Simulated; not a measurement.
In doubt: masses and optical values from hybrid runs of this build are listed as unsure (in some of the runs), which bears on the screening that GW takes from such a start.

System: HfS3 (layers cut from the bulk crystal).

The cell holds 8 atoms: 6 S and 2 Hf. Cell: a = 4.992 Å, b = 3.539 Å, c = 34.800 Å, α = 90.0°, β = 90.0°, γ = 90.0°. It derives from HfS3. Vacuum lies along c.

```xyz
8
Lattice="4.9918 0.0000 0.0000 0.0000 3.5387 0.0000 0.0000 0.0000 34.8000" Properties=species:S:1:pos:R:3
S     2.3203    2.6540   14.4887
S     4.4126    2.6540   14.4890
Hf    3.3663    0.8847   16.0279
S     0.8705    0.8847   16.9180
S     3.3663    2.6540   17.8820
Hf    0.8705    2.6540   18.7721
S     4.8159    0.8847   20.3110
S     1.9165    0.8847   20.3113
```

The structure was relaxed with PBEsol-D3(BJ). The runs that relaxed it are not among those shown. Spin-orbit coupling is left out unless a run names it.

Gaps computed with an electronic-structure code without a self-energy: HSE06 1.85 eV and PBE0 2.56 eV.

Question: Estimate the G0W0@HSE06 gap with 4×4×1 mesh, 195 empty bands, screening to 27 eV, PAW set soft_1 files.

About 2.45 eV: on its mesh the run moves the gap from 1.88 eV by +0.60 eV, and the mesh misses the edges by 0.03 eV. Among the scalar-relativistic levels given, PBE0 is nearest (+0.11 eV). Bands and cutoff are finite, so the gap is not at the basis limit. The miss can reach some tenths of an eV and take either sign; the mesh is an error of its own. Mesh or cutoff lie under what a gap needs, so these runs test behaviour and cost; their gaps are not to be quoted. The mesh in the plane is coarse for a sheet; gap and any exciton binding can still move on denser ones. The many-body steps are scalar-relativistic: spin-orbit coupling is not in them.

Run times and hardware (HfS3, 8 atoms, cutoff 420 eV), all on 4 threads of Intel Xeon 6975P-C (Granite Rapids), shared host:

| run | level | k-mesh | empty bands | screening cutoff | frequencies | wall time |
| --- | --- | --- | --- | --- | --- | --- |
| SCF and bands | HSE06 | 2×4×1 | – | – | – | 2.8 min |
| G0W0 | HSE06 | 4×4×1 | 195 | 27 eV | contour deformation | 9.9 min |
| SCF and bands | PBE0 | 2×4×1 | – | – | – | 2.4 min |

[Paths, hosts, dates, memory and timing lines, banners, echoed tables and standing remarks are left out of the program output.]

[Logs are printed without paths, hosts, clocks, repeated set-up lines and the standing remarks that a program may print on its own settings, such as how far it seeks lower states.]

[Runs of the session that timed out or met a known fault of the program may be left out.]

[Cells called generated may have been cut or substituted from an entry of the Crystallography Open Database or the Materials Project.]

[Hosts, paths, dates, database ids (printed as entryN), source tags and the programs' standing remarks are cut or masked in the printed files.]
